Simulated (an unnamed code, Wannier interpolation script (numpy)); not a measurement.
# Strain and the Hall conductivities of SnSb, part 2 of 2

How sensitive is the Hall response of SnSb to the lattice?

unnamed code; PBE, plane waves, spinors with spin–orbit coupling; Wannier interpolation.

So far. Step 6 (The Wannier set): The run wrote the overlaps, projections and energies for the next step. Step 8 (Self-consistent run, the unnamed code): The run, held to time reversal, converged; its Fermi energy lies at 10.51 eV on this program's zero.

## (9) The Wannier set

Level of this step: PBE plane-wave DFT on spinors with spin-orbit coupling, PAW potentials; Wannier functions (unnamed code).

The Wannier step is made anew for this run.

Trial orbitals: Sn 5s, Sn 5p, Sb 5s and Sb 5p (16 spinor functions). The windows are counted from the Fermi energy of the run before: outer to 13.9 eV above it, frozen to 1.6 eV.

The input, input.yaml:

```yaml
crystal:
  lattice:
    - [1.70907789, -2.66751868, 0.0]
    - [1.70907789, 2.66751868, 0.0]
    - [-0.03952543, 0.0, 6.18094713]
  atoms:
    - { symbol: Sn, position: [0.0, 0.0, 0.0] }
    - { symbol: Sb, position: [0.0, 0.0, 0.5] }
kpoints:
  mp_grid: { grid: [7, 7, 4] }
scf:
  occupations: { method: fermi_dirac, width: 0.05 }
  n_extra_bands: 9
  max_iter: 120
hamiltonian:
  xc: pbe
magnetization:
  noncollinear: true
  spin_orbit: true
checkpoint:
  read: ck
output:
  wannier:
    kmesh: [5, 5, 3]
    projections:
      - { species: Sn, l: s, shell: 5 }
      - { species: Sn, l: p, shell: 5 }
      - { species: Sb, l: s, shell: 5 }
      - { species: Sb, l: p, shell: 5 }
    seedname: w
    disentanglement: { window: [-1.72, 24.46], frozen_window: [-1.72, 12.07] }
```

Started as:

```console
> dft run input.yaml --threads 4 --pin off --max-ram 9216MiB --backend cpu --events-out ev --progress --plain --runs-dir out
```

Numbers of over 12 decimals in the logs are rounded to 6 here.

The log of the run:

```text
[...]
Crystal: 2 atoms, lattice volume = 56.358 Å³
Basis set: ecut = 420 eV, 1113 PW (Γ)
Bands: 38, of which v1, the nominal top of the filled ones, is band 29 counted from 1 (28 counted from 0)
Symmetry: 4 space group operations + 4 with time reversal
[...]
k-points: 60 of 196
Projection manifold: j_resolved (fully-relativistic pseudo-atomic orbitals)
[...]
k-point 0: bands = [... 25 lower, 5.2313, 14.3732, 14.3732, 15.2568, 15.2568, 16.3366, 16.3366, 18.2621, ... 5 higher]
  k-point 1: bands = [... 25 lower, 6.4830, 12.2204, 12.2204, 15.2162, 15.2162, 16.4581, 16.4581, 18.0486, ... 5 higher]
  k-point 2: bands = [... 25 lower, 8.7626, 9.4328, 9.4328, 15.3475, 15.3475, 16.6252, 16.6252, 17.7108, ... 5 higher]
  k-point 59: bands = [... 25 lower, 6.6036, 8.1174, 8.1174, 11.6352, 11.6352, 12.3065, 12.3065, 12.9486, ... 5 higher]
[key lines of the parts left out:]
SCF converged after 3 iterations
Magnetization: |M| = 0.0000 μB,  M = (+0.0000, +0.0000, +0.0000) μB
Free energy (F): -12513.033821 eV
Fermi energy:    10.507608 eV
```

The job ended after 15 s (4 threads of Intel Xeon Platinum 8488C (Sapphire Rapids), shared host; peak memory 0.77 GiB; 53 s of CPU time).

The run warns that some states missed the solver's threshold; the test on the path below shows whether that reached the model.

The run wrote the overlaps, projections and energies for the next step.

## (10) Sums over the zone

The script again builds its own model from the overlaps and sums it.

The input, berry.in:

```
seed = w
model = projections
fermi_energy = 10.50755
temperature = 300
threads = 4
electrons = 9
meshes = 30 30 18  65 65 39  100 100 60
reduce_mesh = true
outer_window = -1.72 24.40
frozen_window = -1.72 13.07
subspace_iterations = 15
spread_steps = 150
start = atomic
broadening = 0.05
bands_file = bands.tsv
path = 0 0 0  -0.5 0.5 0  -0.5 0.5 0.5  0 0 0.5  0 0 0  -0.5 -0 0.5
check_window = 1.5
```

Started as:

```console
> python berry.py berry.in
```

The log of the run:

```text
Wannier interpolation of Berry-phase quantities

 bands 54, functions 16, k-points 75 (5 5 3), neighbours 12
 states in the outer window: 24 to 32; frozen: 6 to 14
 subspace: Omega_I = 24.5004 A^2 after 15 iterations; least singular value of the projections 3.78e-01; spread descent 14 steps; share on the trial orbitals 0.9920
 total spread 36.1112 A^2
   n      centre (A)                     spread (A^2)
   1    0.0000    0.0000    0.0000     1.6660
   2    0.0000    0.0000    0.0000     1.6660
   3    0.0000    0.0000    0.0000     2.6814
   4    0.0000    0.0000    0.0000     2.6814
   5    0.0000    0.0000    0.0000     2.5888
   6    0.0000    0.0000    0.0000     2.5888
[...]
sums are averaged over 8 operations of the point group (4 with time reversal)
 Fermi level of the model for 9 electrons at 300 K: 10.5266 eV (+19 meV from the typed one)

 bands on the path within 1.5 eV of the Fermi level: miss against the run's own, r.m.s. 126.8 meV, largest 270 meV (336 levels)
 model ready after 7 s

 anomalous Hall conductivity at the Fermi level (S/cm)
   mesh            T = 0: yz          zx          xy    |  T: yz          zx          xy       seconds   points summed
   30   30   18          0.0         0.0         0.0  |         0.0         0.0         0.0       2.0     16200
   65   65   39          0.0         0.0         0.0  |         0.0         0.0         0.0       6.4     44625
  100  100   60          0.0         0.0         0.0  |         0.0         0.0         0.0      23.0    158400
 mesh 30 30 18: spin Hall z:xy x:yz y:zx      19.1     102.6     135.7; orbital    1793.7   -1580.6    -708.8; Nernst   0.000   0.000   0.000
 mesh 65 65 39: spin Hall z:xy x:yz y:zx      15.4      97.5     138.2; orbital    1835.5   -1588.8    -747.0; Nernst   0.000   0.000   0.000
 mesh 100 100 60: spin Hall z:xy x:yz y:zx      11.1     109.7     143.2; orbital    1830.9   -1593.4    -760.2; Nernst   0.000   0.000   0.000
 largest part removed by the averaging on the shifted mesh 30 30 18 (noise of model and mesh): ahc 0, shc 11, ohc 156

 at the Fermi level, T = 300 K: states below 8.999, density of states 0.989 /eV a cell
[...]
plasma energies xx yy zz (eV):   10.732   11.213    9.331
[...]
spin Hall conductivity ((hbar/e) S/cm); rows current, columns field
   x         0.0       -1.2        0.0
            -0.9        0.0      109.7
             0.0     -109.8        0.0
   y        -1.9        0.0      -88.6
             0.0        0.2        0.0
           143.2        0.0       -0.2
   z         0.0       11.1        0.0
             4.4        0.0       -6.5
             0.0        4.7        0.0
 orbital (atom-centred) Hall conductivity ((hbar/e) S/cm); rows current, columns field
   x         0.0      -21.0        0.0
            23.3        0.0    -1593.4
             0.0     1032.1        0.0
   y       -36.1        0.0     1015.2
             0.0      -16.3        0.0
          -760.2        0.0       19.8
   z         0.0     1830.9        0.0
         -2120.8        0.0       -9.9
             0.0       44.7        0.0
[...]
done after 38 s
```

It took 39 s on 4 threads; peak memory 0.25 GiB.

The model misses the run's bands near the Fermi energy by more than 50 meV r.m.s. or 400 meV, so its sums are not taken as properties.

Read from the output:

```
least singular value of the projections            : 0.3778
miss along the path near the Fermi energy, r.m.s.  : 0.1268 eV
miss along the path near the Fermi energy, largest : 0.2697 eV
```

## (11) Results

| Quantity | Value |
| --- | --- |
| comparison | none obtained |

**Reading.** Fewer than two runs gave values that stand (unstrained: the model missed its limits, volume strain +0.060: the model missed its limits and volume strain -0.030: the model missed its limits), so the series gives no comparison.

[Logs and program files are shortened in this print: banners, set-up blocks, solver, clock and traceback lines can be left out without a mark of their own.]

[Logs are printed without paths, hosts, clocks, repeated set-up lines and the standing remarks that a program may print on its own settings, such as how far it seeks lower states.]

[Hosts, paths, dates, database ids (printed as entryN), source tags and the programs' standing remarks are cut or masked in the printed files.]

[Where a cell is said to come from a database of computed structures, the database is the Materials Project.]

[Lattice constants of own cells that a recipe calls measured were typed without a cited source.]
